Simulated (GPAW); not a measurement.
# CaZn2As2 (P-3m1): G0W0 on several meshes in GPAW

How does the mesh move the gap of CaZn2As2 (P-3m1)?

Program: GPAW 26.7.0. Level of theory: LDA and many-body steps on it, plane waves. Results are calculated unless marked as measured.

This is a report of a sequence of runs, with most program output left out.

## (1) The starting structure

Symmetry: P-3m1, No. 164, trigonal system. Conventional cell: a = 4.162 Å, b = 4.162 Å, c = 7.010 Å, α = 90.00°, β = 90.00°, γ = 120.00°. Nearest to Ca lie 6 As at 3.01 Å. Zn has 4 As at 2.53 to 2.61 Å nearest. Nearest to As lie 4 Zn at 2.53 to 2.61 Å and 3 Ca at 3.01 Å. Farther neighbours are not listed.

Structure file:

```cif
data_structure
_symmetry_space_group_name_H-M 'P 1'
_symmetry_Int_Tables_number 1
_cell_length_a 4.1620
_cell_length_b 4.1620
_cell_length_c 7.0100
_cell_angle_alpha 90.000
_cell_angle_beta 90.000
_cell_angle_gamma 120.000
_cell_volume 105.16
loop_
_atom_site_label
_atom_site_type_symbol
_atom_site_fract_x
_atom_site_fract_y
_atom_site_fract_z
_atom_site_occupancy
Ca1 Ca 0.00000 0.00000 0.00000 1
Zn2 Zn 0.33333 0.66667 0.63030 1
Zn3 Zn 0.66667 0.33333 0.36970 1
As4 As 0.33333 0.66667 0.25830 1
As5 As 0.66667 0.33333 0.74170 1
```

The cell and positions come from the Crystallography Open Database and are kept as given unless a step says otherwise.

## (2) Empty states on the mesh, 3×3×2 mesh, 363 bands

This step: GPAW 26.7.0; DFT, LDA, plane waves, PAW.

The sums over transitions need many empty states on a uniform mesh; this step solves for them.

Contents of run.py:

```python
import json
import numpy as np
from gpaw.mpi import world
from gpaw import GPAW

calc = GPAW('gs.gpw').fixed_density(kpts={'size': (3, 3, 2), 'gamma': True},
    parallel={'domain': 1, 'band': 1},
    txt='nscf.txt')
calc.diagonalize_full_hamiltonian(nbands=363)
calc.write('full.gpw', mode='all')
res = {}
kpts = calc.get_ibz_k_points()
res['kpts'] = kpts
res['eigenvalues'] = [calc.get_eigenvalues(kpt=k) for k in range(len(kpts))]
res['n_electrons'] = calc.get_number_of_electrons()

if world.rank == 0:
    with open('result.json', 'w') as f:
        json.dump(res, f, default=lambda x: x.tolist())
```

Started as:

```
$ mpirun -n 4 gpaw python run.py
```

Wall time 83 s (4 MPI ranks of Arm Neoverse V2, shared host); peak memory 3.9 GiB; 5.6 min of CPU time.

This step gave:

* gap: 0.2905 eV
* k of the valence top: 0, 0, 0
* k of the conduction bottom: 0, 0, 0
* least direct gap: 0.2905 eV
* k points computed: 6
* lowest point of the top converged band, above the valence top: 115.7143 eV

On this mesh the gap is 0.290 eV.

## (3) 3×3×2

G0W0 replaces the xc potential by the self-energy, built once from these orbitals. Only a window of levels is corrected, while the sums run over the empty bands that the input names.

This step: G0W0 on LDA, plane waves, PAW.

Contents of run.py:

```python
import json
import numpy as np
from gpaw.mpi import world
from gpaw.response.g0w0 import G0W0

gw = G0W0('full.gpw',
    filename='gw',
    kpts=[0],
    bands=(20, 24),
    ecut=78,
    nbands=164,
    integrate_gamma='WS',
    ppa=True)
gw.calculate()
res = {mode: {k: v for k, v in r.items() if k != 'sigma_eskwn'}
       for mode, r in gw.all_results.items()}

if world.rank == 0:
    with open('result.json', 'w') as f:
        json.dump(res, f, default=lambda x: x.tolist())
```

Started as:

```
$ mpirun -n 4 gpaw python run.py
```

Wall time 24 s (4 MPI ranks); peak memory 1.6 GiB.

Numbers from this step:

```yaml
g0w0_gap_on_the_points_computed: 1.174 eV
least_direct_g0w0_gap_on_the_computed_points: 1.174 eV
z_at_the_valence_top: 0.7856
z_at_the_conduction_bottom: 0.7902
starting_gap_on_the_mesh: 0.2905 eV
k_of_the_valence_top: 0, 0, 0
k_of_the_conduction_bottom: 0, 0, 0
```

The gap on the mesh goes from 0.29 eV to 1.17 eV, a correction of +0.88 eV.

## (4) Empty states on the mesh, 3×3×1 mesh, 174 bands

This step: DFT, LDA, plane waves, PAW.

Contents of run.py:

```python
import json
import numpy as np
from gpaw.mpi import world
from gpaw import GPAW

calc = GPAW('gs.gpw').fixed_density(kpts={'size': (3, 3, 1), 'gamma': True},
    nbands=203,
    convergence={'bands': 174},
    txt='nscf.txt')
calc.write('full.gpw', mode='all')
res = {}
kpts = calc.get_ibz_k_points()
res['kpts'] = kpts
res['eigenvalues'] = [calc.get_eigenvalues(kpt=k) for k in range(len(kpts))]
res['n_electrons'] = calc.get_number_of_electrons()

if world.rank == 0:
    with open('result.json', 'w') as f:
        json.dump(res, f, default=lambda x: x.tolist())
```

Started as:

```
$ mpirun -n 4 gpaw python run.py
```

Elapsed: 22 s, on 4 MPI ranks; peak memory 0.76 GiB.

Numbers from this step:

- gap: 0.2905 eV
- k of the valence top: 0, 0, 0
- k of the conduction bottom: 0, 0, 0
- least direct gap: 0.2905 eV
- k points computed: 3
- lowest point of the top converged band, above the valence top: 64.8776 eV

On this mesh the gap is 0.290 eV.

## (5) 3×3×1

This step: G0W0 on LDA, plane waves, PAW.

Contents of run.py:

```python
import json
import numpy as np
from gpaw.mpi import world
from gpaw.response.g0w0 import G0W0

gw = G0W0('full.gpw',
    filename='gw',
    kpts=[0],
    bands=(20, 24),
    ecut=78,
    nbands=164,
    integrate_gamma='WS',
    ppa=True)
gw.calculate()
res = {mode: {k: v for k, v in r.items() if k != 'sigma_eskwn'}
       for mode, r in gw.all_results.items()}

if world.rank == 0:
    with open('result.json', 'w') as f:
        json.dump(res, f, default=lambda x: x.tolist())
```

Started as:

```
$ mpirun -n 4 gpaw python run.py
```

It took 10 s on 4 MPI ranks; peak memory 1.5 GiB; 42 s of CPU time.

This step gave:

| Property | Result |
| --- | --- |
| G0W0 gap on the points computed | 1.078 eV |
| least direct G0W0 gap on the computed points | 1.078 eV |
| Z at the valence top | 0.7816 |
| Z at the conduction bottom | 0.7866 |
| starting gap on the mesh | 0.2905 eV |
| k of the valence top | 0, 0, 0 |
| k of the conduction bottom | 0, 0, 0 |

Against G0W0 in GPAW (3×3×2 mesh, 164 bands, screening to 78 eV, Godby-Needs plasmon pole), the gap moves by −0.096 eV.

## (6) Side by side

Times are wall times on 4 MPI ranks of Arm Neoverse V2, shared host, good to a factor of about two.

```tsv
run	mesh	bands	screening cutoff (eV)	DFT gap (eV)	gap on the mesh (eV)	direct (eV)	time
3×3×2	3×3×2	164	78	0.290	1.174	1.174	24 s
3×3×1	3×3×1	164	78	0.290	1.078	1.078	10 s
```

## (7) Outcome

| Item | Value |
| --- | --- |
| 3×3×2 | 1.174 eV |
| 3×3×1 | 1.078 eV |
| known limits | not at the basis limit; no spin-orbit coupling; coarse k mesh |

What this shows: 3×3×1: −0.096 eV against 3×3×2. Bands and cutoff are finite, so the gap is not at the basis limit. The miss can reach some tenths of an eV and take either sign; the mesh is an error of its own. These stock PAW sets were not made for GW; the filled d or f shell of As lies in the frozen core, which bears on start and correction. In the G0W0 runs levels were corrected at 1 k point alone, so a gap called «on the mesh» is the least over those, and an edge elsewhere would be missed. The 3×3×2 mesh is coarse for this cell, which bears on the long-range parts of exchange and screening. Mesh or cutoff lie under what a gap needs, so these runs test behaviour and cost; their gaps are not to be quoted. The many-body steps are scalar-relativistic: spin-orbit coupling is not in them.

[Paths, hosts, dates, memory and timing lines, banners, echoed tables and standing remarks are left out of the program output.]

[Logs are printed without paths, hosts, clocks, repeated set-up lines and the standing remarks that a program may print on its own settings, such as how far it seeks lower states.]

[Runs of the session that timed out or met a known fault of the program may be left out.]

[Hosts, paths, dates, database ids (printed as entryN), source tags and the programs' standing remarks are cut or masked in the printed files.]
